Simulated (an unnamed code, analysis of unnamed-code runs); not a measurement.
**Zn_i (4-fold void) (−1) in a 56-atom cell of Li2ZnCl4 (Fd-3m)**

Aim: the structure, spin and electronic states of Zn_i (4-fold void) in Li2ZnCl4 (Fd-3m) with charge −1. The model is a cell of 56 host atoms with 1 Zn put in.

Method: plane-wave PAW DFT, PBEsol; relaxation and single points of a defect supercell at fixed charge in a uniform background, in the unnamed code.

**1. The starting structure**

The cell holds 57 atoms: 16 Li, 9 Zn and 32 Cl. Its edges and angles: a = 10.232 Å, b = 10.232 Å, c = 10.232 Å, α = 90.0°, β = 90.0°, γ = 90.0°. It derives from Li2ZnCl4 (space group Fd-3m). Nearest the centre at fractional (0.125, 0.409, 0.341): Zn57 at 0.00 Å, Zn21 at 2.27 Å, Zn18 at 2.27 Å, Cl49 at 2.27 Å, Cl46 at 2.27 Å, Cl31 at 2.64 Å, Cl33 at 2.64 Å, Cl41 at 2.96 Å. The cell carries charge −1.

The host's dielectric constants go in as inputs: 3.24 for the electrons alone, 8.04 with the ions, from a response run on this crystal (DFPT, PBEsol) at that run's own cell.

The cell's shortest repeat is 10.2 Å.

The run is spin-polarised, with the moment locked to 1 μB.

**2. Relaxing the atoms, PBEsol**

Each atom starts 0.05 Å or so off its site in a random direction: a symmetric start keeps its symmetry, and would miss off-centre moves and Jahn–Teller distortions. Forces are taken at the zone centre alone. The cell holds 1 electron more than the neutral one, with a uniform background that keeps it neutral on the whole. The electron count is odd, so at least one spin is unpaired; this run locks the moment at 1 μB.

Input file qm1_M1.relax_smeared/input.yaml:

```yaml
crystal:
  lattice:
    - [10.23227833, 0.0, 0.0]
    - [0.0, 10.23227833, 0.0]
    - [0.0, 0.0, 10.23227833]
  atoms:
    - { symbol: Li, position: [0.375, 0.375, 0.625] }
    - { symbol: Li, position: [0.375, 0.875, 0.125] }
    - { symbol: Li, position: [0.875, 0.375, 0.125] }
    - { symbol: Li, position: [0.875, 0.875, 0.625] }
    - { symbol: Li, position: [0.375, 0.125, 0.875] }
    - { symbol: Li, position: [0.375, 0.625, 0.375] }
    - { symbol: Li, position: [0.875, 0.125, 0.375] }
    - { symbol: Li, position: [0.875, 0.625, 0.875] }
    - { symbol: Li, position: [0.125, 0.125, 0.625] }
    - { symbol: Li, position: [0.125, 0.625, 0.125] }
    - { symbol: Li, position: [0.625, 0.125, 0.125] }
    - { symbol: Li, position: [0.625, 0.625, 0.625] }
    - { symbol: Li, position: [0.125, 0.375, 0.875] }
    - { symbol: Li, position: [0.125, 0.875, 0.375] }
    - { symbol: Li, position: [0.625, 0.375, 0.375] }
    - { symbol: Li, position: [0.625, 0.875, 0.875] }
    - { symbol: Zn, position: [0.0, 0.0, 0.0] }
    - { symbol: Zn, position: [0.0, 0.5, 0.5] }
    - { symbol: Zn, position: [0.5, 0.0, 0.5] }
    - { symbol: Zn, position: [0.5, 0.5, 0.0] }
    - { symbol: Zn, position: [0.25, 0.25, 0.25] }
    - { symbol: Zn, position: [0.25, 0.75, 0.75] }
    - { symbol: Zn, position: [0.75, 0.25, 0.75] }
    - { symbol: Zn, position: [0.75, 0.75, 0.25] }
    - { symbol: Cl, position: [0.37837204, 0.12162796, 0.12162796] }
    - { symbol: Cl, position: [0.37837204, 0.62162796, 0.62162796] }
    - { symbol: Cl, position: [0.87837204, 0.12162796, 0.62162796] }
    - { symbol: Cl, position: [0.87837204, 0.62162796, 0.12162796] }
    - { symbol: Cl, position: [0.37162796, 0.37162796, 0.87162796] }
    - { symbol: Cl, position: [0.37162796, 0.87162796, 0.37162796] }
    - { symbol: Cl, position: [0.87162796, 0.37162796, 0.37162796] }
    - { symbol: Cl, position: [0.87162796, 0.87162796, 0.87162796] }
    - { symbol: Cl, position: [0.37837204, 0.37837204, 0.37837204] }
    - { symbol: Cl, position: [0.37837204, 0.87837204, 0.87837204] }
    - { symbol: Cl, position: [0.87837204, 0.37837204, 0.87837204] }
    - { symbol: Cl, position: [0.87837204, 0.87837204, 0.37837204] }
    - { symbol: Cl, position: [0.37162796, 0.12837204, 0.62837204] }
    - { symbol: Cl, position: [0.37162796, 0.62837204, 0.12837204] }
    - { symbol: Cl, position: [0.87162796, 0.12837204, 0.12837204] }
    - { symbol: Cl, position: [0.87162796, 0.62837204, 0.62837204] }
    - { symbol: Cl, position: [0.12837204, 0.37162796, 0.62837204] }
    - { symbol: Cl, position: [0.12837204, 0.87162796, 0.12837204] }
    - { symbol: Cl, position: [0.62837204, 0.37162796, 0.12837204] }
    - { symbol: Cl, position: [0.62837204, 0.87162796, 0.62837204] }
    - { symbol: Cl, position: [0.12837204, 0.12837204, 0.87162796] }
    - { symbol: Cl, position: [0.12837204, 0.62837204, 0.37162796] }
    - { symbol: Cl, position: [0.62837204, 0.12837204, 0.37162796] }
    - { symbol: Cl, position: [0.62837204, 0.62837204, 0.87162796] }
    - { symbol: Cl, position: [0.12162796, 0.37837204, 0.12162796] }
    - { symbol: Cl, position: [0.12162796, 0.87837204, 0.62162796] }
    - { symbol: Cl, position: [0.62162796, 0.37837204, 0.62162796] }
    - { symbol: Cl, position: [0.62162796, 0.87837204, 0.12162796] }
    - { symbol: Cl, position: [0.12162796, 0.12162796, 0.37837204] }
    - { symbol: Cl, position: [0.12162796, 0.62162796, 0.87837204] }
    - { symbol: Cl, position: [0.62162796, 0.12162796, 0.87837204] }
    - { symbol: Cl, position: [0.62162796, 0.62162796, 0.37837204] }
    - { symbol: Zn, position: [0.125, 0.408707, 0.341293] }
  host:
    repeats: [1, 1, 1]
    atoms:
      - { symbol: Li, position: [0.375, 0.375, 0.625] }
      - { symbol: Li, position: [0.375, 0.875, 0.125] }
      # ... 54 more atoms of the perfect host
total_charge: -1
basis:
  ecutwfc: 420
  xc_grid: 2
hamiltonian:
  xc: pbesol
  pseudopotentials: { kind: paw, paw: { folder: soft_1 }, xc_functional: pbe }
kpoints:
  mp_grid: { grid: [1, 1, 1] }
magnetization:
  spin_polarized: true
  initial_magnetization: 1
  spin_locking: { lock_magnetization: hard }
scf:
  occupations: { method: fermi_dirac, width: 0.01 }
  max_iter: 60
output:
  forces: true
  charged_corrections:
    epsilon: 3.24
    static_epsilon: 8.04
    defect_position: [0.125, 0.408707, 0.341293]
relax:
  f_tol: 0.01
  max_steps: 80
  random_displacement: { amplitude: 0.05, seed: 6555 }
checkpoint:
  write: "../qm1_M1.relax_smeared.run"
  compress: false
  write_wavefunctions: true
  write_every: 100000
```

Started as:

```console
$ dft run input.yaml --threads 4 --pin off --max-ram 7536MiB --backend cpu --events-out ev --progress --plain --runs-dir out
```

Numbers of over 12 decimals in the logs are rounded to 6 here.

The program printed:

```text
[... repeated set-up lines and file paths are left out, and long positions are rounded to six places ...]
Engine: dft, aarch64-unknown-linux-gnu
Pseudopotentials: kind: paw
Pseudopotential: Li, paw, valence charge 3, recommended cutoff 420 eV (normal), soft_1/Li.paw
Pseudopotential: Zn, paw, valence charge 12, recommended cutoff 420 eV (normal), soft_1/Zn.paw
Pseudopotential: Cl, paw, valence charge 7, recommended cutoff 420 eV (normal), soft_1/Cl.paw
Functional definition: PBEsol
  exchange = pbesol_x
  correlation = pbesol_c
Crystal: 57 atoms, lattice volume = 1071.315 Å³
Basis set: ecut = 420 eV, 20863 PW (Γ), exchange–correlation on 144×144×144 points (8 copies of the dense FFT grid, shifted against one another)
Bands: 248, of which v1, the nominal top of the filled ones, is band 191 counted from 1 (190 counted from 0)
Symmetry: 1 space group operations
k-points: 1
Non-local potential: Li, projectors of the file, l = 0: 3, l = 1: 2, l = 2: 1
Non-local potential: Zn, projectors of the file, l = 0: 2, l = 1: 2, l = 2: 3, l = 3: 1
Non-local potential: Cl, projectors of the file, l = 0: 2, l = 1: 2, l = 2: 1
PAW form: soft (Blöchl's): semilocal exchange-correlation on the pseudo side does not see the compensation charge
PAW frozen core: Zn, regenerated for the run's functional, and the local potential with it (the file was generated under x = pbe(κ = 0.804, μ = 0.219515), c = pbe(β = 0.066725))
PAW frozen core: Cl, regenerated for the run's functional, and the local potential with it (the file was generated under x = pbe(κ = 0.804, μ = 0.219515), c = pbe(β = 0.066725))
PAW one-centre angular grid: Li, 110 points (default); XC on 64 Gauss nodes
PAW one-centre angular grid: Zn, 590 points (default); XC on 64 Gauss nodes
PAW one-centre angular grid: Cl, 110 points (default); XC on 64 Gauss nodes
Initial density: superposition of atomic densities (chi_scale 0.1, normalization cell, long waves kept (reshape's long-wave potential 0.47 eV rms))
Starting moments: Σ|m| = 1 μB on 57 of 57 sites
Initial wavefunctions: pseudopotential atomic-orbital guess
Functional: x = pbesol(κ = 0.804, μ = 0.123457), c = pbesol(β = 0.046)
SCF iter   1: F=—  HF=-66816.756828 eV  |F-HF|=—  |Δ(HF+E_count)|=         —  Δρ=4.20e-2 (↑4.12e-2 ↓4.20e-2)  dr2=6.46e1  dr2_m=4.27e-2  M=1.000 μB ∫|m|=1.012 μB  β_m=0.30  ethr=3.10e-3  ⟨swp⟩=8.0  Hψ=2718  notcnv=0  defer=88
preconditioner: auto → Resta (q_TF=auto, 2.296 Å⁻¹)  ε∞=3.4  [insulator: Δε(μ)=0.929 eV  Ē_g=13.588 eV  σ=0.010 eV  W_gap=1.00  n_scr=202 (ndim 8)  ℏωp=21.2 eV  f_vac=0.000  D(μ)=0.00/eV (n_scr^D=0)  ε∞_Penn≈3.4]
spin=Collinear: Resta preconditioning applied to the charge; magnetization (m = ρ↑ − ρ↓) channel mixes plain (no charge-response kernel on spin).
SCF iter   2: F=—  HF=-66800.754648 eV  |F-HF|=—  |Δ(HF+E_count)|=    1.60e1  Δρ=1.88e-2 (↑1.79e-2 ↓1.88e-2)  dr2=1.57e1  dr2_m=1.29e-2  M=1.000 μB ∫|m|=1.019 μB  β_m=0.41  ethr=3.10e-3  ⟨swp⟩=3.0  Hψ=883  notcnv=0  defer=102
SCF iter   3: F=—  HF=-66796.097202 eV  |F-HF|=—  |Δ(HF+E_count)|=    4.66e0  Δρ=4.73e-3 (↑4.33e-3 ↓4.73e-3)  dr2=1.06e0  dr2_m=3.70e-3  M=1.000 μB ∫|m|=1.042 μB  β_m=0.51  ethr=3.10e-3  ⟨swp⟩=3.0  Hψ=887  notcnv=0  defer=100
SCF iter   4: F=—  HF=-66796.008281 eV  |F-HF|=—  |Δ(HF+E_count)|=   8.89e-2  Δρ=2.14e-3 (↑2.14e-3 ↓2.11e-3)  dr2=2.15e-1  dr2_m=6.39e-4  M=1.000 μB ∫|m|=1.068 μB  β_m=0.72  ethr=2.79e-4  ⟨swp⟩=2.5  Hψ=875  notcnv=0  defer=100
SCF iter   5: F=—  HF=-66796.148683 eV  |F-HF|=—  |Δ(HF+E_count)|=   1.40e-1  Δρ=1.74e-3 (↑1.74e-3 ↓1.63e-3)  dr2=1.11e-1  dr2_m=2.01e-4  M=1.000 μB ∫|m|=1.090 μB  β_m=0.81  ethr=5.65e-5  ⟨swp⟩=3.5  Hψ=712  notcnv=0  defer=100
SCF iter   6: F=—  HF=-66796.159561 eV  |F-HF|=—  |Δ(HF+E_count)|=   1.09e-2  Δρ=1.30e-3 (↑1.30e-3 ↓1.30e-3)  dr2=4.30e-2  dr2_m=2.99e-6  M=1.000 μB ∫|m|=1.102 μB  β_m=0.62  ethr=2.92e-5  ⟨swp⟩=3.0  Hψ=879  notcnv=0  defer=100
SCF iter   7: F=—  HF=-66796.142097 eV  |F-HF|=—  |Δ(HF+E_count)|=   1.75e-2  Δρ=1.97e-4 (↑1.96e-4 ↓1.97e-4)  dr2=1.91e-3  dr2_m=1.81e-6  M=1.000 μB ∫|m|=1.103 μB  β_m=0.77  ethr=1.13e-5  ⟨swp⟩=3.0  Hψ=700  notcnv=0  defer=100
SCF iter   8: F=—  HF=-66796.144009 eV  |F-HF|=—  |Δ(HF+E_count)|=   1.91e-3  Δρ=6.83e-5 (↑6.83e-5 ↓6.32e-5)  dr2=1.92e-4  dr2_m=6.41e-7  M=1.000 μB ∫|m|=1.105 μB  β_m=0.84  ethr=5.02e-7  ⟨swp⟩=2.0  Hψ=688  notcnv=0  defer=100
SCF iter   9: F=—  HF=-66796.144209 eV  |F-HF|=—  |Δ(HF+E_count)|=   2.00e-4  Δρ=5.61e-5 (↑5.61e-5 ↓5.61e-5)  dr2=8.41e-5  dr2_m=5.55e-8  M=1.000 μB ∫|m|=1.105 μB  β_m=0.68  ethr=5.04e-8  ⟨swp⟩=2.0  Hψ=681  notcnv=0  defer=100
SCF iter  10: F=—  HF=-66796.144183 eV  |F-HF|=—  |Δ(HF+E_count)|=   2.58e-5  Δρ=1.49e-5 (↑1.40e-5 ↓1.49e-5)  dr2=6.17e-6  dr2_m=2.44e-8  M=1.000 μB ∫|m|=1.106 μB  β_m=0.68  ethr=2.21e-8  ⟨swp⟩=2.0  Hψ=681  notcnv=0  defer=100
SCF iter  11: F=-66796.144187 eV  HF=-66796.144187 eV  |F-HF|=6.26e-7  |Δ(HF+E_count)|=   3.20e-6  Δρ=3.75e-6 (↑3.75e-6 ↓3.64e-6)  dr2=5.58e-7  dr2_m=4.51e-9  M=1.000 μB ∫|m|=1.106 μB  ethr=6.56e-10  ⟨swp⟩=4.0  Hψ=1519  notcnv=0
SCF 1 converged in 11 iterations: F = -66796.144187 eV  dr2 = 5.58e-7
  greatest PAW one-centre occupation: 1.000 electrons in one spin orbital (limit 2), on the Li atom at site 14 (counted from 0), in its partial waves of l = 0
relax step   1: F+E_penalty+E_count = -66796.14418719 eV  Δ(F+E_penalty+E_count) = +0.000e0 eV  max|allowed force component| = 3.460e0 eV/Å  Δτ_max = 0.0000 Å  (11 SCF iters, dr2 threshold 2.50e-6 eV, accepted)
[... the SCF cycles and remarks between the steps are left out from here to the last step ...]
relax step   2: F+E_penalty+E_count = -66797.52977956 eV  Δ(F+E_penalty+E_count) = -1.386e0 eV  max|allowed force component| = 1.806e0 eV/Å  Δτ_max = 0.1453 Å  (6 SCF iters, dr2 threshold 1.00e-4 eV, accepted)
relax step   3: F+E_penalty+E_count = -66798.29903239 eV  Δ(F+E_penalty+E_count) = -7.693e-1 eV  max|allowed force component| = 3.908e-1 eV/Å  Δτ_max = 0.1943 Å  (6 SCF iters, dr2 threshold 1.00e-4 eV, accepted)
relax step   4: F+E_penalty+E_count = -66798.52805543 eV  Δ(F+E_penalty+E_count) = -2.290e-1 eV  max|allowed force component| = 2.472e-1 eV/Å  Δτ_max = 0.2000 Å  (7 SCF iters, dr2 threshold 9.55e-6 eV, accepted)
relax step   5: F+E_penalty+E_count = -66798.58428716 eV  Δ(F+E_penalty+E_count) = -5.623e-2 eV  max|allowed force component| = 2.054e-1 eV/Å  Δτ_max = 0.1512 Å  (8 SCF iters, dr2 threshold 3.82e-6 eV, accepted)
relax step   6: F+E_penalty+E_count = -66798.60771730 eV  Δ(F+E_penalty+E_count) = -2.343e-2 eV  max|allowed force component| = 8.971e-2 eV/Å  Δτ_max = 0.1388 Å  (7 SCF iters, dr2 threshold 1.69e-5 eV, accepted)
relax step   7: F+E_penalty+E_count = -66798.62066901 eV  Δ(F+E_penalty+E_count) = -1.295e-2 eV  max|allowed force component| = 4.079e-2 eV/Å  Δτ_max = 0.0498 Å  (8 SCF iters, dr2 threshold 1.54e-6 eV, accepted)
relax step   8: F+E_penalty+E_count = -66798.62239661 eV  Δ(F+E_penalty+E_count) = -1.728e-3 eV  max|allowed force component| = 1.258e-2 eV/Å  Δτ_max = 0.0247 Å  (8 SCF iters, dr2 threshold 3.18e-7 eV, accepted)
SCF iter   1: F=—  HF=-66798.622243 eV  |F-HF|=—  |Δ(HF+E_count)|=         —  Δρ=2.57e-4 (↑2.24e-4 ↓2.57e-4)  dr2=1.78e-3  dr2_m=1.34e-5  M=1.000 μB ∫|m|=1.079 μB  β_m=0.30  ethr=5.68e-6  ⟨swp⟩=6.0  Hψ=1367  notcnv=0  defer=103
SCF iter   2: F=—  HF=-66798.622047 eV  |F-HF|=—  |Δ(HF+E_count)|=   1.96e-4  Δρ=1.80e-4 (↑1.57e-4 ↓1.80e-4)  dr2=8.12e-4  dr2_m=5.60e-6  M=1.000 μB ∫|m|=1.079 μB  β_m=0.62  ethr=4.68e-7  ⟨swp⟩=1.5  Hψ=573  notcnv=0  defer=103
SCF iter   3: F=—  HF=-66798.621917 eV  |F-HF|=—  |Δ(HF+E_count)|=   1.30e-4  Δρ=2.47e-5 (↑2.38e-5 ↓2.47e-5)  dr2=2.09e-5  dr2_m=8.53e-8  M=1.000 μB ∫|m|=1.079 μB  β_m=0.67  ethr=2.13e-7  ⟨swp⟩=2.5  Hψ=650  notcnv=0  defer=103
SCF iter   4: F=—  HF=-66798.622845 eV  |F-HF|=—  |Δ(HF+E_count)|=   9.29e-4  Δρ=1.31e-5 (↑1.24e-5 ↓1.31e-5)  dr2=5.34e-6  dr2_m=1.25e-8  M=1.000 μB ∫|m|=1.079 μB  β_m=0.71  ethr=5.50e-9  ⟨swp⟩=2.0  Hψ=713  notcnv=0  defer=103
SCF iter   5: F=—  HF=-66798.622845 eV  |F-HF|=—  |Δ(HF+E_count)|=   1.50e-7  Δρ=7.77e-6 (↑7.77e-6 ↓7.46e-6)  dr2=1.64e-6  dr2_m=9.79e-10  M=1.000 μB ∫|m|=1.079 μB  β_m=0.61  ethr=1.40e-9  ⟨swp⟩=2.0  Hψ=678  notcnv=0  defer=103
SCF iter   6: F=—  HF=-66798.622845 eV  |F-HF|=—  |Δ(HF+E_count)|=   5.91e-7  Δρ=1.75e-6 (↑1.70e-6 ↓1.75e-6)  dr2=1.67e-7  dr2_m=2.65e-10  M=1.000 μB ∫|m|=1.079 μB  β_m=0.81  ethr=4.30e-10  ⟨swp⟩=2.0  Hψ=657  notcnv=0  defer=103
SCF iter   7: F=-66798.622845 eV  HF=-66798.622845 eV  |F-HF|=3.34e-8  |Δ(HF+E_count)|=   3.73e-8  Δρ=1.07e-6 (↑1.02e-6 ↓1.07e-6)  dr2=3.11e-8  dr2_m=6.91e-11  M=1.000 μB ∫|m|=1.079 μB  ethr=2.62e-11  ⟨swp⟩=4.0  Hψ=1492  notcnv=0
SCF 9 converged in 7 iterations: F = -66798.622845 eV  dr2 = 3.11e-8
relax step   9: F+E_penalty+E_count = -66798.62284461 eV  Δ(F+E_penalty+E_count) = -4.480e-4 eV  max|allowed force component| = 4.755e-3 eV/Å  Δτ_max = 0.0078 Å  (7 SCF iters, accepted)
NSCF: frozen V_eff on 1 k-points
the band table was solved once a step of the walk had ended and its energy, with any forces and stress, was formed, with the checks that follow a solve (2517 applications of the Hamiltonian). They found nothing against the state; [...]
SCF converged after 7 iterations
Stability checked in part: among states of this total moment the steps that led to this state did not find it unstable. No probe was made; neither looks for a lower state of another moment (fixed_total_moment; see scf.lower_state_search)
Magnetization: 1.0000 μB (191.0000 up, 190.0000 down)
Absolute magnetization: 1.0900 μB (∫|ρ↑−ρ↓|, with the PAW one-centre terms)
Spin contamination: 0.0016 ħ² per cell (⟨S²⟩ above its minimum at these occupations)
Per-site moments (μB) at R_I (Å): [(0.00107752, 0.986967), (0.00136642, 1.028848), (0.000849786, 0.988545), [... 54 left out ...]
Free energy (F): -66798.622845 eV
Harris-Foulkes:  -66798.622845 eV  (|F-HF|=3.34e-8)
Internal energy: -66798.622845 eV  (E = F + TS)
E sigma→0 (E₀):  -66798.622845 eV
Fermi energy:    5.689208 (↑ 6.234920, ↓ 5.254404) eV
--- Per-component energies (eV) ---
  E_band       = -2036.037152
  E_kinetic    = 6506.756641
  E_local      = -30439.775673  (includes V_loc(G=0)·N_el)
  E_nonlocal   = 8112.544214
  E_hartree    = 11163.138822
  E_xc         = -4262.583489
  E_vxc        = -4381.735700  (∫ρ·V_xc dr)
  E_paw        = -37647.078223  (= ΣΔE_a)
  E_vpaw       = -4160.124013  (= ΣTr[D̂ρ^β])
  E_aug_tail   = 0.005347  (compensation charges beyond the density's cutoff)
  E_ewald      = -20241.316517
  E_core_change = 9.686033  (= ΣΔE_core)
  E_smearing   = -0.000000  (= −TS)
  E_closure    = 0.000000  (closes the sum)
  E_deformation_potential = -10.980370  (in the stress; not in F)
  Σ components = -66798.622845   (vs F -66798.622845, Δ=0.00e0)
--- Forces (eV/Å), atoms counted from 1 ---
  atom   1  Li    -0.00002935     0.00089106     0.00070634
  atom   2  Li     0.00237309     0.00071004    -0.00161971
  [... 7 atoms left out ...]
  atom  10  Li    -0.00085802     0.00061879     0.00087072
  [... 7 atoms left out ...]
  atom  18  Zn     0.00139150     0.00166737    -0.00103771
  [... 2 atoms left out ...]
  atom  21  Zn    -0.00048783     0.00241517    -0.00016583
  [... 9 atoms left out ...]
  atom  31  Cl     0.00032903    -0.00205683    -0.00016294
  [... 1 atom left out ...]
  atom  33  Cl    -0.00475526    -0.00257319    -0.00200976
  [... 7 atoms left out ...]
  atom  41  Cl    -0.00027690    -0.00074483    -0.00219113
  [... 4 atoms left out ...]
  atom  46  Cl     0.00046009    -0.00353090    -0.00164031
  [... 2 atoms left out ...]
  atom  49  Cl     0.00237749    -0.00228888     0.00368402
  [... 3 atoms left out ...]
  atom  53  Cl     0.00174321     0.00344204    -0.00186239
  [... 3 atoms left out ...]
  atom  57  Zn     0.00151123     0.00197887    -0.00081784
  max |Σ_I F_I| component: 4.88e-5 eV/Å
--- Charged-cell corrections in eV (Makov–Payne, q = -1.000 e, ε = 8.040) ---
  F (periodic)     = -66798.622845  (uncorrected; the corrections below are reported, never added to it)
  E_corr1          = +0.248312  (monopole, q²α_M/2εL)
  F Makov-Payne    = -66798.374532  (F + E_corr1; no measured alignment; for a localised charge, not one spread in a band: unchecked)
  no potential alignment in this run, which stands beside a crystal: run the host's input off dft write-host-input, and read the two finished runs by dft place-levels (neither reads a slab, a wire or a sheet, whose cell leaves a vacuum)
--- Band table (eV) ---
  k-point 0 ↑: bands = ["-40.6031", "-40.6023", "-40.5869", "-40.5854", [... 240 left out ...] "12.0989", "12.1369", "12.2143", "12.2724"]
  k-point 0 ↓: bands = ["-40.6025", "-40.6017", "-40.5860", "-40.5845", [... 240 left out ...] "12.1170", "12.1536", "12.2325", "12.2940"]
--- Relaxed structure (9 steps of the walk, 9 accepted, 0 SCFs on fresh bases) ---
  F+E_penalty+E_count = -66798.62284461 eV   max|allowed force component| = 4.755e-3 eV/Å
  atoms:
    - { symbol: Li, position: [0.378205, 0.374542, 0.632703] }
    - { symbol: Li, position: [0.375147, 0.878374, 0.128521] }
    [... 7 atoms left out ...]
    - { symbol: Li, position: [0.125021, 0.645660, 0.104803] }
    [... 7 atoms left out ...]
    - { symbol: Zn, position: [-0.003892, 0.471844, 0.511321] }
    [... 2 atoms left out ...]
    - { symbol: Zn, position: [0.253973, 0.238901, 0.278656] }
    [... 9 atoms left out ...]
    - { symbol: Cl, position: [0.846250, 0.349888, 0.360434] }
    [... 1 atom left out ...]
    - { symbol: Cl, position: [0.403959, 0.390087, 0.400813] }
    [... 7 atoms left out ...]
    - { symbol: Cl, position: [0.138918, 0.352462, 0.650698] }
    [... 4 atoms left out ...]
    - { symbol: Cl, position: [0.158022, 0.656886, 0.339951] }
    [... 2 atoms left out ...]
    - { symbol: Cl, position: [0.091559, 0.411004, 0.093177] }
    [... 3 atoms left out ...]
    - { symbol: Cl, position: [0.111062, 0.099458, 0.398182] }
    [... 3 atoms left out ...]
    - { symbol: Zn, position: [0.124937, 0.424542, 0.325337] }
```

Wall time 1.8 min (4 threads of Arm Neoverse V1, shared host); peak memory 1.8 GiB; 7.1 min of CPU time.

The steps of the relaxation:

```
step  energy less that of the first step (eV)  largest force component (eV/Å)
   1                                   0.0000                          3.4598
   2                                  -1.3856                          1.8061
   3                                  -2.1548                          0.3908
   4                                  -2.3839                          0.2472
   5                                  -2.4401                          0.2054
   6                                  -2.4635                          0.0897
   7                                  -2.4765                          0.0408
   8                                  -2.4782                          0.0126
   9                                  -2.4787                          0.0048
```

The atoms that moved most (Å, from the sites as typed, ahead of the random displacement, the mean shift of all atoms taken out):

```
atom      dx      dy      dz  length
Cl49  -0.308   0.336  -0.298   0.544
Cl46   0.303   0.293  -0.331   0.536
Cl33   0.262   0.122   0.223   0.365
Cl31  -0.260  -0.221  -0.121   0.362
Cl53  -0.108  -0.225   0.196   0.318
Cl41   0.108  -0.194   0.222   0.314
Zn21   0.041  -0.112   0.287   0.310
Zn18  -0.040  -0.286   0.109   0.309
```

The largest force component ends at 0.0048 eV/Å, within the tolerance of 0.01 eV/Å. The energy fell by 2.48 eV, counted from the randomly displaced start.

Neighbours of Zn57 at the end:

```
atom  distance (Å)
Zn21         2.362
Zn18         2.365
Cl49         2.404
Cl46         2.406
Cl31         2.974
Cl33         2.979
Li10         3.195
Cl53         3.412
Cl41         3.413
 Li3         3.457
 Li6         3.460
```

(Continued in part 2 of 2.)

[Logs are printed without paths, hosts, clocks, repeated set-up lines and the standing remarks that a program may print on its own settings, such as how far it seeks lower states.]

[Hosts, paths, dates, database ids (printed as entryN), source tags and the programs' standing remarks are cut or masked in the printed files.]

[A defect's name tells the site on which it was built; relaxed atoms can leave that site.]

[For some hosts the program warned that the k-mesh of the response run may be too coarse for force constants and the static dielectric constant; such warnings are not shown here.]
